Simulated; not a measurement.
## GaS (layers cut from the bulk crystal): band gap by G0W0 on PBE

Aim: the quasiparticle gap of GaS (layers cut from the bulk crystal), starting from PBE.

Main program and level: unnamed code; PBE, then G0W0 on it, plane waves, PAW.

### 1. The starting structure

The cell holds 4 atoms: 2 S and 2 Ga. Cell: a = 3.585 Å, b = 3.585 Å, c = 36.500 Å, α = 90.0°, β = 90.0°, γ = 120.0°. It derives from GaS. Vacuum lies along c.

The start is a generated structure, not a measured one. At the settings of the band run the largest force is still 0.08 eV/Å. The Coulomb interaction is cut off across the vacuum.

### 2. Relaxing the structure

Gaps follow bond lengths, so the structure is brought to rest first.

This step: DFT, PBE-D3(BJ), plane waves, PAW; PAW set soft_1.

input.yaml reads:

```yaml
crystal:
  lattice:
    - [3.585, 0.0, 0.0]
    - [-1.7925, 3.1047010726, 0.0]
    - [0.0, 0.0, 36.5]
  atoms:
    - { symbol: S, position: [0.66666667, 0.33333333, 0.4363013671] }
    - { symbol: Ga, position: [0.33333333, 0.66666667, 0.4660273933] }
    - { symbol: Ga, position: [0.33333333, 0.66666667, 0.5339726067] }
    - { symbol: S, position: [0.66666667, 0.33333333, 0.5636986329] }
  periodic: [true, true, false]
kpoints:
  mp_grid: { grid: [6, 6, 1] }
hamiltonian:
  xc: pbe
  dispersion: d3bj
  pseudopotentials: { kind: paw, paw: { folder: soft_1 } }
scf:
  occupations: { method: fermi_dirac, width: 0.02 }
relax:
  f_tol: 0.01
  max_steps: 100
  cell: {}
```

On the command line:

```bash
$ dft run input.yaml --threads 4 --pin off --max-ram 17510MiB --backend cpu --events-out ev --progress --plain --runs-dir out
```

Numbers of over 12 decimals in the logs are rounded to 6 here.

The log of the run:

```text
Engine: dft, aarch64-unknown-linux-gnu
Pseudopotentials: kind: paw
Pseudopotential: S, paw, valence charge 6, recommended cutoff 420 eV (normal), soft_1/S.paw
Pseudopotential: Ga, paw, valence charge 13, recommended cutoff 420 eV (normal), soft_1/Ga.paw
Functional definition: PBE
  parameter kappa = 0.804
  parameter beta = 0.066725
  exchange = pbe_x(kappa = kappa, mu = beta*pi^2/3)
  correlation = pbe_c(beta = beta)
Crystal: 4 atoms, lattice volume = 406.258 Å³
Basis set: ecut = 420 eV, 7795 PW (Γ), exchange–correlation on 48×48×500 points (8 copies of the dense FFT grid, shifted against one another)
Bands: 23, of which v1, the nominal top of the filled ones, is band 19 counted from 1 (18 counted from 0)
Symmetry: 12 space group operations
Space group: P-6m2 (ITA 187), of the structure as read, at distance tolerance 7.4e-5 Å
k-points: 7 of 36 (time reversal used)
Non-local potential: S, projectors of the file, l = 0: 2, l = 1: 2, l = 2: 1
Non-local potential: Ga, projectors of the file, l = 0: 2, l = 1: 2, l = 2: 3, l = 3: 1
PAW form: soft (Blöchl's): semilocal exchange-correlation on the pseudo side does not see the compensation charge
PAW one-centre angular grid: S, 110 points (default); XC on 64 Gauss nodes
PAW one-centre angular grid: Ga, 590 points (default); XC on 64 Gauss nodes
Initial density: superposition of atomic densities (neutral atoms: chi_scale 0, normalization atom)
Initial wavefunctions: pseudopotential atomic-orbital guess
Functional: x = pbe(κ = 0.804, μ = 0.219515), c = pbe(β = 0.066725)
SCF iter   1: F=—  HF=-9374.067684 eV  |F-HF|=—  |Δ(HF+E_count)|=         —  Δρ=2.04e-2  dr2=1.93e0  ethr=3.10e-3  ⟨swp⟩=13.9  Hψ=1215  notcnv=0
preconditioner: auto → Resta (q_TF=auto, 1.838 Å⁻¹)  ε∞=1.7  [insulator: Δε(μ)=2.692 eV  Ē_g=13.762 eV  σ=0.020 eV  W_gap=1.00  n_scr=20 (ndim 8)  ℏωp=11.4 eV  f_vac=0.763  D(μ)=0.00/eV (n_scr^D=0)  ε∞_Penn≈1.7  vacuum switching on, ρ_ref=1.4e-2 e/Å³]
SCF iter   2: F=—  HF=-9373.674601 eV  |F-HF|=—  |Δ(HF+E_count)|=   3.93e-1  Δρ=1.07e-2  dr2=4.67e-1  ethr=3.10e-3  ⟨swp⟩=5.0  Hψ=477  notcnv=0
SCF iter   3: F=—  HF=-9373.641521 eV  |F-HF|=—  |Δ(HF+E_count)|=   3.31e-2  Δρ=4.95e-3  dr2=1.45e-1  ethr=1.23e-3  ⟨swp⟩=4.7  Hψ=410  notcnv=0
SCF iter   4: F=—  HF=-9373.622253 eV  |F-HF|=—  |Δ(HF+E_count)|=   1.93e-2  Δρ=1.56e-3  dr2=5.36e-3  ethr=3.81e-4  ⟨swp⟩=4.9  Hψ=422  notcnv=0
SCF iter   5: F=—  HF=-9373.623191 eV  |F-HF|=—  |Δ(HF+E_count)|=   9.37e-4  Δρ=1.64e-4  dr2=8.73e-5  ethr=1.41e-5  ⟨swp⟩=2.7  Hψ=332  notcnv=0
SCF iter   6: F=—  HF=-9373.623365 eV  |F-HF|=—  |Δ(HF+E_count)|=   1.75e-4  Δρ=5.43e-5  dr2=7.54e-6  ethr=2.30e-7  ⟨swp⟩=3.0  Hψ=370  notcnv=0
SCF iter   7: F=—  HF=-9373.623368 eV  |F-HF|=—  |Δ(HF+E_count)|=   2.44e-6  Δρ=1.67e-5  dr2=1.68e-6  ethr=1.98e-8  ⟨swp⟩=2.9  Hψ=364  notcnv=0
SCF iter   8: F=—  HF=-9373.623368 eV  |F-HF|=—  |Δ(HF+E_count)|=   2.80e-7  Δρ=6.30e-6  dr2=2.69e-7  ethr=4.42e-9  ⟨swp⟩=2.4  Hψ=321  notcnv=0
SCF iter   9: F=-9373.623368 eV  HF=-9373.623368 eV  |F-HF|=2.57e-9  |Δ(HF+E_count)|=   1.35e-8  Δρ=1.51e-6  dr2=1.45e-8  ethr=2.63e-10  ⟨swp⟩=7.0  Hψ=802  notcnv=0
SCF 1 converged in 9 iterations: F = -9373.623368 eV  dr2 = 1.45e-8
  greatest PAW one-centre occupation: 0.995 electrons in one spin orbital (limit 2), on the Ga atom at site 2 (counted from 0), in its partial waves of l = 2
relax step   1: F+E_penalty+E_count = -9373.62336815 eV  Δ(F+E_penalty+E_count) = +0.000e0 eV  max|allowed force component| = 2.768e-1 eV/Å  Δτ_max = 0.0000 Å  P = +0.481 N/m  Ω = 406.258 Å³  fix = [c, alpha, beta]  reactions: c +0.000 N/m  (9 SCF iters, dr2 threshold 1.00e-7 eV, accepted)
[...]
relax step   2: F+E_penalty+E_count = -9373.62734124 eV  Δ(F+E_penalty+E_count) = -3.973e-3 eV  max|allowed force component| = 2.935e-2 eV/Å  Δτ_max = 0.0145 Å  P = +0.201 N/m  Ω = 407.023 Å³  energy of the carried Pulay correction = -3.066e-5 eV  fix = [c, alpha, beta]  reactions: c +0.000 N/m  (6 SCF iters, dr2 threshold 4.00e-7 eV, accepted)
[...]
relax step   3: F+E_penalty+E_count = -9373.62749896 eV  Δ(F+E_penalty+E_count) = -1.577e-4 eV  max|allowed force component| = 1.733e-3 eV/Å  Δτ_max = 0.0007 Å  P = +0.041 N/m  Ω = 407.776 Å³  energy of the carried Pulay correction = -6.078e-5 eV  fix = [c, alpha, beta]  reactions: c +0.000 N/m  (5 SCF iters, dr2 threshold 5.38e-8 eV, accepted)
[...]
relax step   4: F+E_penalty+E_count = -9373.62756354 eV  Δ(F+E_penalty+E_count) = -6.458e-5 eV  max|allowed force component| = 1.706e-3 eV/Å  Δτ_max = 0.0000 Å  P = +0.041 N/m  Ω = 407.776 Å³  fix = [c, alpha, beta]  reactions: c +0.000 N/m  stress off target by 4.10e-2 N/m on what of the cell is left free  SCF on the basis re-selected at this cell (its energy is not comparable with the rows above)  (8 SCF iters)
basis re-selected at this cell: Δ(F+E_penalty+E_count) = -6.458e-5 eV, ΔP = -0.000 N/m vs the last step (what re-selecting the basis moved, of the pressure what is left beyond the Pulay correction that the steps carried, after the strain that the cell walked since its last selection, with what the two solves' SCF thresholds leave and, on support functions, any second-order correction that the steps lacked; it is no measure of the basis error at this ecutwfc). The dense FFT grid was sized anew with the basis: this SCF ran on 25×25×250 points, the steps before it on 24×24×250, so part of this shift can come from that change (see relax.cell in the input reference). [rest of the remark cut]
SCF converged after 8 iterations
Free energy (F): -9373.627564 eV
Harris-Foulkes:  -9373.627564 eV  (|F-HF|=5.12e-9)
Internal energy: -9373.627564 eV  (E = F + TS)
E sigma→0 (E₀):  -9373.627564 eV
Fermi energy:    -4.989813 eV
--- Per-component energies (eV) ---
  E_band       = -608.858894
  E_kinetic    = 433.657503
  E_local      = -86929.187021  (includes V_loc(G=0)·N_el)
  E_nonlocal   = -116.754416
  E_hartree    = 43556.589471
  E_xc         = -303.649945
  E_vxc        = -276.204690  (∫ρ·V_xc dr)
  E_paw        = -5200.233808  (= ΣΔE_a)
  E_vpaw       = -833.548977  (= ΣTr[D̂ρ^β])
  E_aug_tail   = -0.000427  (compensation charges beyond the density's cutoff)
  E_ewald      = 39186.790558
  E_disp       = -0.839478  (pairwise vdW)
  E_smearing   = -0.000000  (= −TS)
  E_closure    = 0.000000  (closes the sum)
  Σ components = -9373.627564   (vs F -9373.627564, Δ=0.00e0)
--- Forces (eV/Å), atoms counted from 1 ---
  atom   1  S     -0.00000000     0.00000000    -0.00023947
  atom   2  Ga     0.00000000     0.00000000    -0.00170618
  atom   3  Ga     0.00000000     0.00000000     0.00170618
  atom   4  S     -0.00000000     0.00000000     0.00023947
  max |Σ_I F_I| component: 8.79e-17 eV/Å
--- 2D stress c σ (N/m, compression-positive) ---
        0.040984       0.000000       0.000000
        0.000000       0.040984      -0.000000
        0.000000      -0.000000       0.000000
  P = ½ c Tr σ = 0.0410 N/m
--- Relaxed structure (3 steps of the walk, 3 accepted, 1 SCFs on fresh bases) ---
  F+E_penalty+E_count = -9373.62756354 eV   max|allowed force component| = 1.706e-3 eV/Å   (the final SCF, on the basis selected at the relaxed cell)
  cell:  # Å, volume = 407.7761 Å³
    - [3.591692, 0, 0]
    - [-1.795846, 3.110497, 0]
    - [0, 0, 36.5]
  atoms:
    - { symbol: S, position: [0.666667, 0.333333, 0.436506] }
    - { symbol: Ga, position: [0.333333, 0.666667, 0.466438] }
    - { symbol: Ga, position: [0.333333, 0.666667, 0.533562] }
    - { symbol: S, position: [0.666667, 0.333333, 0.563494] }
```

It took 5.7 s on 4 threads of Arm Neoverse V2, shared host; peak memory 0.6 GiB.

Step by step:

```csv
step,energy less that of the first step (eV),largest force component (eV/Å),volume (Å³)
1,0.0000,0.2768,406.26
2,-0.0040,0.0294,407.02
3,-0.0041,0.0017,407.78
4*,-0.0042,0.0017,407.78
```

Relaxation steps marked * repeat the geometry before them on a plane-wave basis chosen anew for their cell, so energy and pressure can jump there.

Forces are held to the 12 operations that the run works with; a distortion that breaks them can't arise in this run.

```csv
cell as run,before,after,change
a (Å),3.585,3.592,+0.2 %
b (Å),3.585,3.592,+0.2 %
```

The atoms that moved most (Å, along periodic axes as changes of fractional coordinates times the final cell, across vacuum about the mean position):

```
atom     dx     dy      dz  length
 Ga3  0.000  0.000  -0.015   0.015
 Ga2  0.000  0.000   0.015   0.015
  S1  0.000  0.000   0.007   0.007
  S4  0.000  0.000  -0.007   0.007
```

Final coordinates:

```xyz
4
Lattice="3.5917 0.0000 0.0000 -1.7958 3.1105 0.0000 0.0000 0.0000 36.5000" Properties=species:S:1:pos:R:3
S     1.7958    1.0368   15.9325
Ga    0.0000    2.0737   17.0250
Ga    0.0000    2.0737   19.4750
S     1.7958    1.0368   20.5675
```

### 3. Bands along the symmetry lines

The cheap functional maps the bands first; the places of the edges decide which points the dearer methods must see.

This step: DFT, PBE, plane waves, PAW; PAW set soft_1.

The cell differs from the one that the last finished run ended in (c 36.500 → 32.500 Å).

input.yaml reads:

```yaml
crystal:
  lattice:
    - [3.5916923654, 0.0, 0.0]
    - [-1.7958461827, 3.110496831, 0.0]
    - [0.0, 0.0, 32.5]
  atoms:
    - { symbol: S, position: [0.6666666667, 0.3333333333, 0.4286918866] }
    - { symbol: Ga, position: [0.3333333333, 0.6666666667, 0.4623077254] }
    - { symbol: Ga, position: [0.3333333333, 0.6666666667, 0.5376922746] }
    - { symbol: S, position: [0.6666666667, 0.3333333333, 0.5713081134] }
  periodic: [true, true, false]
kpoints:
  mp_grid: { grid: [6, 6, 1] }
  band_path:
    path:
      - [0, 0, 0]
      - [0.5, 0, 0]
      - [0.3333333333333, 0.3333333333333, 0]
      - [0, 0, 0]
    npoints: 10
hamiltonian:
  xc: pbe
  pseudopotentials: { kind: paw, paw: { folder: soft_1 } }
scf:
  occupations: { method: fermi_dirac, width: 0.02 }
  n_extra_bands: 5
output:
  eigenvalues: true
  forces: true
  stress: true
  write_density: true
  write_potential: true
  elf: true
  volumetric_format: npy
```

The log of the run:

```text
[...]
Crystal: 4 atoms, lattice volume = 363.088 Å³
Basis set: ecut = 420 eV, 6985 PW (Γ), exchange–correlation on 50×50×450 points (8 copies of the dense FFT grid, shifted against one another)
Bands: 24, of which v1, the nominal top of the filled ones, is band 19 counted from 1 (18 counted from 0)
Symmetry: 12 space group operations
[...]
k-points: 7 of 36 (time reversal used)
[...]
SCF iter   1: F=—  HF=-9373.233259 eV  |F-HF|=—  |Δ(HF+E_count)|=         —  Δρ=2.16e-2  dr2=1.94e0  ethr=3.10e-3  ⟨swp⟩=14.4  Hψ=1292  notcnv=0
[...]
SCF iter   9: F=-9372.788085 eV  HF=-9372.788085 eV  |F-HF|=2.27e-8  |Δ(HF+E_count)|=   1.48e-7  Δρ=2.18e-6  dr2=3.21e-8  ethr=2.63e-10  ⟨swp⟩=21.9  Hψ=1985  notcnv=0
SCF 1 converged in 9 iterations: F = -9372.788085 eV  dr2 = 3.21e-8
[...]
NSCF: frozen V_eff on 31 k-points
SCF converged after 9 iterations
Free energy (F): -9372.788085 eV
[...]
Internal energy: -9372.788085 eV  (E = F + TS)
E sigma→0 (E₀):  -9372.788085 eV
Fermi energy:    -4.989937 eV
[...]
--- Forces (eV/Å), atoms counted from 1 ---
  atom   1  S      0.00000000     0.00000000    -0.07887146
  atom   2  Ga    -0.00000000     0.00000000    -0.05706109
  atom   3  Ga    -0.00000000     0.00000000     0.05706109
  atom   4  S      0.00000000     0.00000000     0.07887146
  max |Σ_I F_I| component: 1.02e-16 eV/Å
--- 2D stress c σ (N/m, compression-positive) ---
        1.317628       0.000000       0.000000
        0.000000       1.317628       0.000000
        0.000000       0.000000       0.000000
  P = ½ c Tr σ = 1.3176 N/m
--- Band table (eV; the first three rows and the last of 7) ---
  k-point 0: bands = [... 15 lower, -7.0782, -6.9812, -6.9812, -6.3727, -3.6596, -2.5908, -0.8716, -0.8716, ... 1 higher]
  k-point 1: bands = [... 15 lower, -8.2768, -7.4713, -7.3320, -6.2682, -2.7137, -2.3526, -0.9698 (-0.9698°), -0.4811, ... 1 higher]
  k-point 2: bands = [... 15 lower, -8.3850, -8.1054, -7.9093, -6.6951, -3.4968, -3.0298, -1.0817, -0.9919, ... 1 higher]
  k-point 6: bands = [... 15 lower, -9.9874, -8.4446, -7.8153, -7.6161, -3.5176, -2.3697, -1.2679, -0.4642, ... 1 higher]
  ° read free of the cell's end (the report's vacuum.weakly_bound_levels)
```

The job ended after 4.7 s (4 threads; peak memory 0.61 GiB; 18 s of CPU time).

Reading the cycles: dr2 is the Hartree energy of the density residual (eV), the measure of convergence; HF is the Harris–Foulkes estimate of the energy, which meets the free energy F at convergence.

Numbers from this step:

```yaml
filled_bands: 19
gap: 2.537 eV
valence_top_at: k = (0.100, 0.100, 0.000)
conduction_bottom_at: M
least_direct_gap: 2.713 eV
cell_height: 32.5 Å
thickness_between_outer_atoms: 4.635 Å
ionisation_potential_top_face: 6.263 eV
electron_affinity_top_face: 3.725 eV
```

The gap is indirect, with the least direct gap 0.18 eV higher.

The electronic bands at the labelled points (eV, zero at the top of the highest nominally filled band):

| point | band 16 | band 17 | band 18 | band 19 | band 20 | band 21 | band 22 | band 23 |
| --- | --- | --- | --- | --- | --- | --- | --- | --- |
| Γ | -0.82 | -0.72 | -0.72 | -0.11 | 2.60 | 3.67 | 5.39 | 5.39 |
| halfway | -2.28 | -1.55 | -1.37 | -0.10 | 3.22 | 3.57 | 5.58 | 5.58 |
| M | -2.11 | -1.89 | -1.82 | -1.20 | 2.54 | 2.79 | 4.64 | 4.86 |
| halfway | -2.93 | -2.46 | -1.66 | -1.19 | 2.99 | 3.51 | 5.10 | 5.50 |
| K | -3.72 | -2.18 | -1.55 | -1.35 | 2.75 | 3.89 | 4.99 | 5.80 |
| halfway | -2.23 | -2.17 | -1.96 | -0.16 | 3.75 | 4.01 | 5.00 | 6.05 |
| Γ | -0.82 | -0.72 | -0.72 | -0.11 | 2.60 | 3.67 | 5.39 | 5.39 |

Electrostatic potential energy in the ca plane at fractional y = 0.333, with atoms of S within 0.2 Å of it. With pseudopotentials it is smooth inside the atoms' cores, unlike the true potential.

Ten even steps from '0' (-43 eV) to '9' (0 eV), each cell a mean:
```
99999999999999999998667889999988766899999999
99999999999999999983002789999987200389999999
99999999999999999961010589999985010169999999
99999999999999999971000689999986000179999999
99999999999999999986225889999988522689999999
99999999999999999999888888999888888999999999
99999999999999999999988778898877889999999999
99999999999999999999988778898877889999999999
99999999999999999999988888999888889999999999
```
Columns run along c (16.0 Å, from fractional 0.20 to 0.69 of the cell; values clipped at the 3rd and 97th percentile), rows up along a (3.6 Å). Atoms in or near the plane, at fractional coordinates: S at (0.43, 0.67), S at (0.57, 0.67).

Valence density in the ca plane at fractional y = 0.333, with atoms of S within 0.2 Å of it. It is the smooth field of the valence electrons, not physical close to the nuclei.

Ten even steps from '0' (0.0 e/Å³) to '9' (1.1 e/Å³), each cell a mean:
```
00000000000000000013565311000113565310000000
00000000000000000137999520000025999731000000
00000000000000000159539620000026935951000000
00000000000000000149869520000025968941000000
00000000000000000025897410000014798520000000
00000000000000000001333211000112333100000000
00000000000000000000111211111112111000000000
00000000000000000000011221111122110000000000
00000000000000000001122211000112221100000000
```
Columns run along c (16.0 Å, from fractional 0.20 to 0.69 of the cell), rows up along a (3.6 Å). Atoms in or near the plane, at fractional coordinates: S at (0.43, 0.67), S at (0.57, 0.67).

(Continued in part 2 of 2.)

[Paths, hosts, dates, memory and timing lines, banners, echoed tables and standing remarks are left out of the program output.]

[Logs are printed without paths, hosts, clocks, repeated set-up lines and the standing remarks that a program may print on its own settings, such as how far it seeks lower states.]

[Runs of the session that timed out or met a known fault of the program may be left out.]

[Cells called generated may have been cut or substituted from an entry of the Crystallography Open Database or the Materials Project.]

[Hosts, paths, dates, database ids (printed as entryN), source tags and the programs' standing remarks are cut or masked in the printed files.]
